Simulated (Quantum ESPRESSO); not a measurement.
# The valence band of BaZrO3 as photoemission sees it, part 15 of 18

Aim: the valence spectrum of BaZrO3 from He I to hard X-rays, and which orbitals make each feature.

Quantum ESPRESSO 7.5; DFT, PBE, plane waves, ultrasoft GBRV pseudopotentials, scalar-relativistic (the session's first sound run).

So far. Step 13 (With PBEsol: bands): At this level the gap is 3.15 eV on the path. Step 14 (A coarser DOS mesh: self-consistent run): The run ends at a pressure of 4.55 GPa.

### 16. Projected DOS and spectra

projwfc.x splits the states by atom and shell, which the spectra need, since each shell has its own cross section.

projwfc.in reads:

```
&projwfc
  prefix = 'pes'
  outdir = './tmp'
  filpdos = 'pes'
  ngauss = 0
  degauss = 0.02205
  DeltaE = 0.05
  Emin = -17.84
  Emax = 24.16
/
```

Run with:

```
> OMP_NUM_THREADS=1 mpirun -n 4 projwfc.x -nk 4 -in projwfc.in > projwfc.out
```

Output:

```text
[banner, memory and clock lines left out]
Program PROJWFC v.7.5 starts

          URL

     ./tmp/pes.save/

     IMPORTANT: XC functional enforced from input :
     Exchange-correlation= PBE
                           (   1   4   3   4   0   0   0)
     Any further DFT definition will be discarded
     Please, verify this is what you really want

     G-vector sticks info

     Check: negative core charge=   -0.000003

     negative rho (up, down):  1.573E-01 0.000E+00

     Gaussian broadening (read from input): ngauss,degauss=   0    0.022050

     Calling projwave ....

  Problem Sizes
  natomwfc =           38
  nbnd     =           34
  nkstot   =           20
  npwx     =         2176
  nkb      =           82

     Atomic states used for projection
     (read from pseudopotential files):

     state #   1: atom   1 (Ba ), wfc  1 (l=0 m= 1)
     state #   2: atom   1 (Ba ), wfc  2 (l=1 m= 1)
     state #   3: atom   1 (Ba ), wfc  2 (l=1 m= 2)
     state #   4: atom   1 (Ba ), wfc  2 (l=1 m= 3)
     state #   5: atom   1 (Ba ), wfc  3 (l=2 m= 1)
     state #   6: atom   1 (Ba ), wfc  3 (l=2 m= 2)
     state #   7: atom   1 (Ba ), wfc  3 (l=2 m= 3)
     state #   8: atom   1 (Ba ), wfc  3 (l=2 m= 4)
     state #   9: atom   1 (Ba ), wfc  3 (l=2 m= 5)
     state #  10: atom   1 (Ba ), wfc  4 (l=0 m= 1)
     state #  11: atom   1 (Ba ), wfc  5 (l=1 m= 1)
     state #  12: atom   1 (Ba ), wfc  5 (l=1 m= 2)
     state #  13: atom   1 (Ba ), wfc  5 (l=1 m= 3)
     state #  14: atom   2 (Zr ), wfc  1 (l=0 m= 1)
     state #  15: atom   2 (Zr ), wfc  2 (l=1 m= 1)
     state #  16: atom   2 (Zr ), wfc  2 (l=1 m= 2)
     state #  17: atom   2 (Zr ), wfc  2 (l=1 m= 3)
     state #  18: atom   2 (Zr ), wfc  3 (l=2 m= 1)
     state #  19: atom   2 (Zr ), wfc  3 (l=2 m= 2)
     state #  20: atom   2 (Zr ), wfc  3 (l=2 m= 3)
     state #  21: atom   2 (Zr ), wfc  3 (l=2 m= 4)
     state #  22: atom   2 (Zr ), wfc  3 (l=2 m= 5)
     state #  23: atom   2 (Zr ), wfc  4 (l=0 m= 1)
     state #  24: atom   2 (Zr ), wfc  5 (l=1 m= 1)
     state #  25: atom   2 (Zr ), wfc  5 (l=1 m= 2)
     state #  26: atom   2 (Zr ), wfc  5 (l=1 m= 3)
     state #  27: atom   3 (O  ), wfc  1 (l=0 m= 1)
     state #  28: atom   3 (O  ), wfc  2 (l=1 m= 1)
     state #  29: atom   3 (O  ), wfc  2 (l=1 m= 2)
     state #  30: atom   3 (O  ), wfc  2 (l=1 m= 3)
     state #  31: atom   4 (O  ), wfc  1 (l=0 m= 1)
     state #  32: atom   4 (O  ), wfc  2 (l=1 m= 1)
     state #  33: atom   4 (O  ), wfc  2 (l=1 m= 2)
     state #  34: atom   4 (O  ), wfc  2 (l=1 m= 3)
     state #  35: atom   5 (O  ), wfc  1 (l=0 m= 1)
     state #  36: atom   5 (O  ), wfc  2 (l=1 m= 1)
     state #  37: atom   5 (O  ), wfc  2 (l=1 m= 2)
     state #  38: atom   5 (O  ), wfc  2 (l=1 m= 3)

 k =   0.0000000000  0.0000000000  0.0000000000
==== e(   1) =   -37.06193 eV ====
     psi = 0.915*[#  14]+0.079*[#  10]+0.004*[#  23]
    |psi|^2 = 1.000
==== e(   2) =   -15.25075 eV ====
     psi = 0.892*[#   1]+0.091*[#  23]+0.016*[#  10]
    |psi|^2 = 1.000
==== e(   3) =   -15.22724 eV ====
     psi = 0.315*[#  15]+0.315*[#  16]+0.315*[#  17]+0.014*[#  28]+0.014*[#  34]
          +0.014*[#  37]+0.003*[#  24]+0.003*[#  25]+0.003*[#  26]
    |psi|^2 = 1.000
==== e(   4) =   -15.22724 eV ====
     psi = 0.315*[#  15]+0.315*[#  16]+0.315*[#  17]+0.014*[#  28]+0.014*[#  34]
          +0.014*[#  37]+0.003*[#  24]+0.003*[#  25]+0.003*[#  26]
    |psi|^2 = 1.000
==== e(   5) =   -15.22724 eV ====
     psi = 0.315*[#  15]+0.315*[#  16]+0.315*[#  17]+0.014*[#  28]+0.014*[#  34]
          +0.014*[#  37]+0.003*[#  24]+0.003*[#  25]+0.003*[#  26]
    |psi|^2 = 1.000
==== e(   6) =    -6.36839 eV ====
     psi = 0.224*[#  27]+0.224*[#  31]+0.224*[#  35]+0.147*[#  23]+0.127*[#  10]
          +0.036*[#   1]+0.016*[#  14]
    |psi|^2 = 1.000
==== e(   7) =    -6.08752 eV ====
     psi = 0.262*[#  27]+0.262*[#  31]+0.262*[#  35]+0.089*[#  18]+0.089*[#  21]
          +0.018*[#   5]+0.018*[#   8]
    |psi|^2 = 1.000
==== e(   8) =    -6.08752 eV ====
     psi = 0.262*[#  27]+0.262*[#  31]+0.262*[#  35]+0.089*[#  18]+0.089*[#  21]
          +0.018*[#   5]+0.018*[#   8]
    |psi|^2 = 1.000
==== e(   9) =    -0.39521 eV ====
     psi = 0.303*[#   2]+0.303*[#   3]+0.303*[#   4]+0.015*[#  11]+0.015*[#  12]
          +0.015*[#  13]+0.006*[#  29]+0.006*[#  30]+0.006*[#  32]+0.006*[#  33]
          +0.006*[#  36]+0.006*[#  38]+0.003*[#  24]+0.003*[#  25]+0.003*[#  26]

    |psi|^2 = 1.000
==== e(  10) =    -0.39521 eV ====
     psi = 0.303*[#   2]+0.303*[#   3]+0.303*[#   4]+0.015*[#  11]+0.015*[#  12]
          +0.015*[#  13]+0.006*[#  29]+0.006*[#  30]+0.006*[#  32]+0.006*[#  33]
          +0.006*[#  36]+0.006*[#  38]+0.003*[#  24]+0.003*[#  25]+0.003*[#  26]

    |psi|^2 = 1.000
==== e(  11) =    -0.39521 eV ====
     psi = 0.303*[#   2]+0.303*[#   3]+0.303*[#   4]+0.015*[#  11]+0.015*[#  12]
          +0.015*[#  13]+0.006*[#  29]+0.006*[#  30]+0.006*[#  32]+0.006*[#  33]
          +0.006*[#  36]+0.006*[#  38]+0.003*[#  24]+0.003*[#  25]+0.003*[#  26]

    |psi|^2 = 1.000
==== e(  12) =     8.50803 eV ====
     psi = 0.117*[#  28]+0.117*[#  34]+0.117*[#  37]+0.083*[#  29]+0.083*[#  30]
          +0.083*[#  32]+0.083*[#  33]+0.083*[#  36]+0.083*[#  38]+0.029*[#  24]
          +0.029*[#  25]+0.029*[#  26]+0.011*[#   2]+0.011*[#   3]+0.011*[#   4]
          +0.007*[#  15]+0.007*[#  16]+0.007*[#  17]+0.001*[#  11]+0.001*[#  12]
          +0.001*[#  13]
    |psi|^2 = 0.998
==== e(  13) =     8.50803 eV ====
     psi = 0.117*[#  28]+0.117*[#  34]+0.117*[#  37]+0.083*[#  29]+0.083*[#  30]
          +0.083*[#  32]+0.083*[#  33]+0.083*[#  36]+0.083*[#  38]+0.029*[#  24]
          +0.029*[#  25]+0.029*[#  26]+0.011*[#   2]+0.011*[#   3]+0.011*[#   4]
          +0.007*[#  15]+0.007*[#  16]+0.007*[#  17]+0.001*[#  11]+0.001*[#  12]
          +0.001*[#  13]
    |psi|^2 = 0.998
==== e(  14) =     8.50803 eV ====
     psi = 0.117*[#  28]+0.117*[#  34]+0.117*[#  37]+0.083*[#  29]+0.083*[#  30]
          +0.083*[#  32]+0.083*[#  33]+0.083*[#  36]+0.083*[#  38]+0.029*[#  24]
          +0.029*[#  25]+0.029*[#  26]+0.011*[#   2]+0.011*[#   3]+0.011*[#   4]
          +0.007*[#  15]+0.007*[#  16]+0.007*[#  17]+0.001*[#  11]+0.001*[#  12]
          +0.001*[#  13]
    |psi|^2 = 0.998
==== e(  15) =     8.95035 eV ====
     psi = 0.163*[#  29]+0.163*[#  30]+0.163*[#  32]+0.163*[#  33]+0.163*[#  36]
          +0.163*[#  38]
    |psi|^2 = 0.977
==== e(  16) =     8.95035 eV ====
     psi = 0.163*[#  29]+0.163*[#  30]+0.163*[#  32]+0.163*[#  33]+0.163*[#  36]
          +0.163*[#  38]
    |psi|^2 = 0.977
[...]
psi = 0.163*[#  29]+0.163*[#  30]+0.163*[#  32]+0.163*[#  33]+0.163*[#  36]
          +0.163*[#  38]
[...]
+0.048*[#  22]
[...]
+0.048*[#  22]
[...]
+0.001*[#  15]+0.001*[#  16]+0.001*[#  17]
[...]
+0.001*[#  15]+0.001*[#  16]+0.001*[#  17]
[...]
k =   0.0000000000  0.0000000000  0.1666666667
[...]
+0.007*[#  23]+0.001*[#  28]+0.001*[#  34]+0.001*[#  37]
[...]
+0.014*[#  37]+0.003*[#  24]+0.003*[#  25]+0.003*[#  26]
[...]
+0.014*[#  37]+0.003*[#  24]+0.003*[#  25]+0.003*[#  26]
[...]
+0.002*[#  31]+0.002*[#  35]
[...]
+0.013*[#   5]+0.013*[#   8]
[...]
+0.005*[#  17]+0.001*[#  14]
[...]
+0.002*[#  19]+0.002*[#  20]+0.002*[#  22]
[...]
+0.002*[#  19]+0.002*[#  20]+0.002*[#  22]
[...]
+0.003*[#  25]+0.003*[#  26]
[...]
+0.002*[#  10]
[...]
+0.001*[#  12]+0.001*[#  13]
[...]
+0.001*[#  12]+0.001*[#  13]
[...]
+0.007*[#   7]+0.007*[#   9]
[...]
+0.007*[#   7]+0.007*[#   9]
[...]
+0.153*[#  38]+0.031*[#   5]+0.031*[#   8]
[...]
+0.001*[#   4]
[...]
+0.001*[#   4]
[...]
+0.039*[#   9]
[...]
+0.001*[#  28]+0.001*[#  34]+0.001*[#  37]
[...]
+0.001*[#  28]+0.001*[#  34]+0.001*[#  37]
[...]
+0.010*[#  38]+0.006*[#  18]+0.006*[#  21]
[...]
+0.001*[#  32]+0.001*[#  33]+0.001*[#  36]+0.001*[#  38]
[...]
+0.012*[#  10]+0.001*[#  24]+0.001*[#  25]+0.001*[#  26]
[...]
+0.001*[#  27]+0.001*[#  31]+0.001*[#  35]
[...]
+0.002*[#  38]+0.001*[#  18]+0.001*[#  21]
[...]
k =   0.0000000000  0.0000000000  0.3333333333
[...]
+0.011*[#  10]+0.002*[#  28]+0.002*[#  34]+0.002*[#  37]
[...]
+0.001*[#  32]+0.001*[#  33]+0.001*[#  36]+0.001*[#  38]
[...]
+0.002*[#  27]+0.002*[#  31]+0.002*[#  35]
[...]
+0.001*[#  15]+0.001*[#  16]+0.001*[#  17]
[...]
+0.138*[#  38]+0.080*[#   5]+0.080*[#   8]
[...]
+0.002*[#  22]+0.001*[#  11]+0.001*[#  12]+0.001*[#  13]
[...]
+0.002*[#  22]+0.001*[#  11]+0.001*[#  12]+0.001*[#  13]
[...]
k =   0.0000000000  0.0000000000 -0.5000000000
[...]
+0.004*[#   8]+0.003*[#  15]+0.003*[#  16]+0.003*[#  17]
[...]
psi = 0.327*[#  19]+0.327*[#  20]+0.327*[#  22]
[...]
+0.009*[#  26]+0.001*[#  15]+0.001*[#  16]+0.001*[#  17]
[...]
psi = 0.328*[#   6]+0.328*[#   7]+0.328*[#   9]
[...]
psi = 0.005*[#  18]+0.005*[#  21]
[...]
k =   0.0000000000  0.1666666667  0.1666666667
[...]
+0.014*[#  37]+0.004*[#  24]+0.004*[#  25]+0.004*[#  26]
[...]
+0.004*[#   8]+0.002*[#  11]+0.002*[#  12]+0.002*[#  13]
[...]
k =   0.0000000000  0.1666666667  0.3333333333
[...]
k =   0.0000000000  0.1666666667 -0.5000000000
[...]
k =   0.0000000000  0.3333333333  0.3333333333
[...]
k =   0.0000000000  0.3333333333 -0.5000000000
[...]
+0.002*[#  23]
[...]
|psi|^2 
[... cut ...]
]+0.002*[#   9]+0.002*[#  27]
[...]
+0.001*[#  22]
[...]
k =   0.1666666667  0.1666666667 -0.5000000000
[...]
+0.001*[#  26]
[...]
+0.001*[#   8]
[...]
+0.001*[#  27]+0.001*[#  31]+0.001*[#  35]
[...]
+0.011*[#  22]
[...]
+0.024*[#  38]
[...]
+0.001*[#   3]+0.001*[#   4]
[...]
+0.033*[#  22]+0.002*[#   2]+0.002*[#   3]+0.002*[#   4]
[...]
+0.001*[#  11]+0.001*[#  12]+0.001*[#  13]
[...]
+0.010*[#  25]+0.010*[#  26]
[...]
+0.005*[#   3]+0.005*[#   4]+0.005*[#  23]
[...]
+0.008*[#  36]+0.008*[#  38]+0.007*[#   1]
[...]
+0.001*[#  36]+0.001*[#  38]
[...]
+0.002*[#  34]+0.002*[#  37]
[...]
+0.005*[#   3]+0.005*[#   4]+0.002*[#  14]
[...]
+0.003*[#  38]+0.002*[#  11]+0.002*[#  12]+0.002*[#  13]
[...]
+0.004*[#  14]
[...]
+0.001*[#  32]+0.001*[#  33]+0.001*[#  36]+0.001*[#  38]
[...]
k =   0.1666666667  0.3333333333  0.3333333333
[...]
+0.001*[#   8]+0.001*[#   9]
[...]
+0.002*[#   5]+0.002*[#   8]
[...]
+0.002*[#  26]+0.001*[#  11]+0.001*[#  12]+0.001*[#  13]
[...]
+0.003*[#  20]+0.003*[#  22]+0.002*[#   5]+0.002*[#   8]
[...]
+0.004*[#   1]+0.003*[#   2]+0.003*[#   3]+0.003*[#   4]
[...]
+0.001*[#   8]
    |psi|^2 = 0.999
==== e(   8) =    -5.45859 eV ====
     psi = 0.252*[#  27]+0.252*[#  31]+0.252*[#  35]+0.032*[#  24]+0.032*[#  25]
[...]
+0.003*[#   3]+0.003*[#   4]
    |psi|^2 = 0.999
==== e(   9) =    -0.53533 eV ====
     psi = 0.293*[#   2]+0.293*[#   3]+0.293*[#   4]+0.011*[#  24]+0.011*[#  25]
[...]
+0.001*[#  11]+0.001*[#  12]+0.001*[#  13]
    |psi|^2 = 1.000
==== e(  10) =    -0.51265 eV ====
     psi = 0.296*[#   2]+0.296*[#   3]+0.296*[#   4]+0.008*[#  11]+0.008*[#  12]
[...]
+0.002*[#  24]+0.002*[#  25]+0.002*[#  26]
    |psi|^2 = 1.000
==== e(  11) =    -0.24717 eV ====
     psi = 0.308*[#   2]+0.308*[#   3]+0.308*[#   4]+0.012*[#  27]+0.012*[#  31]
[...]
+0.004*[#  11]+0.004*[#  12]+0.004*[#  13]+0.002*[#  23]
    |psi|^2 = 1.000
==== e(  12) =     6.74938 eV ====
     psi = 0.077*[#  28]+0.077*[#  34]+0.077*[#  37]+0.073*[#  29]+0.073*[#  30]
[...]
+0.004*[#  14]+0.002*[#   2]+0.002*[#   3]+0.002*[#   4]+0.002*[#  15]
          +0.002*[#  16]+0.002*[#  17]
    |psi|^2 = 0.999
==== e(  13) =     6.83831 eV ====
     psi = 0.225*[#  28]+0.225*[#  34]+0.225*[#  37]+0.138*[#  18]+0.138*[#  21]
          +0.006*[#  24]+0.006*[#  25]+0.006*[#  26]+0.003*[#  15]+0.003*[#  16]
          +0.003*[#  17]+0.003*[#  27]+0.003*[#  31]+0.003*[#  35]
    |psi|^2 = 0.998
==== e(  14) =     7.01331 eV ====
     psi = 0.156*[#  28]+0.156*[#  34]+0.156*[#  37]+0.039*[#  29]+0.039*[#  30]
          +0.039*[#  32]+0.039*[#  33]+0.039*[#  36]+0.039*[#  38]+0.037*[#  23]
          +0.036*[#  18]+0.036*[#  21]+0.026*[#  19]+0.026*[#  20]+0.026*[#  22]
          +0.012*[#  10]+0.010*[#   5]+0.010*[#   8]+0.009*[#   6]+0.009*[#   7]
          +0.009*[#   9]+0.009*[#  14]+0.004*[#  27]+0.004*[#  31]+0.004*[#  35]
          +0.004*[#   1]+0.004*[#  11]+0.004*[#  12]+0.004*[#  13]+0.002*[#   2]
          +0.002*[#   3]+0.002*[#   4]+0.001*[#  15]+0.001*[#  16]+0.001*[#  17]
          +0.001*[#  24]+0.001*[#  25]+0.001*[#  26]
    |psi|^2 = 0.998
==== e(  15) =     7.66847 eV ====
     psi = 0.100*[#  29]+0.100*[#  30]+0.100*[#  32]+0.100*[#  33]+0.100*[#  36]
          +0.100*[#  38]+0.050*[#  19]+0.050*[#  20]+0.050
```

The job ended after 2 s (4 MPI ranks of Intel Xeon at 2.80GHz (Skylake/Cascade Lake), shared host).

Numbers from this step:

- gap from the DOS mesh: 3.235 eV

[end of part 15 of 18]

[Logs are printed without paths, hosts, clocks, repeated set-up lines and the standing remarks that a program may print on its own settings, such as how far it seeks lower states.]

[Hosts, paths, dates, database ids (printed as entryN), source tags and the programs' standing remarks are cut or masked in the printed files.]

[Maps of the electrostatic potential energy from the unnamed code leave out the sawtooth potential of an applied field or a dipole correction, so their vacuum need not be flat; work functions include it.]

[Peak lists hold at most the 14 tallest peaks of each spectrum; further lines can be left out.]
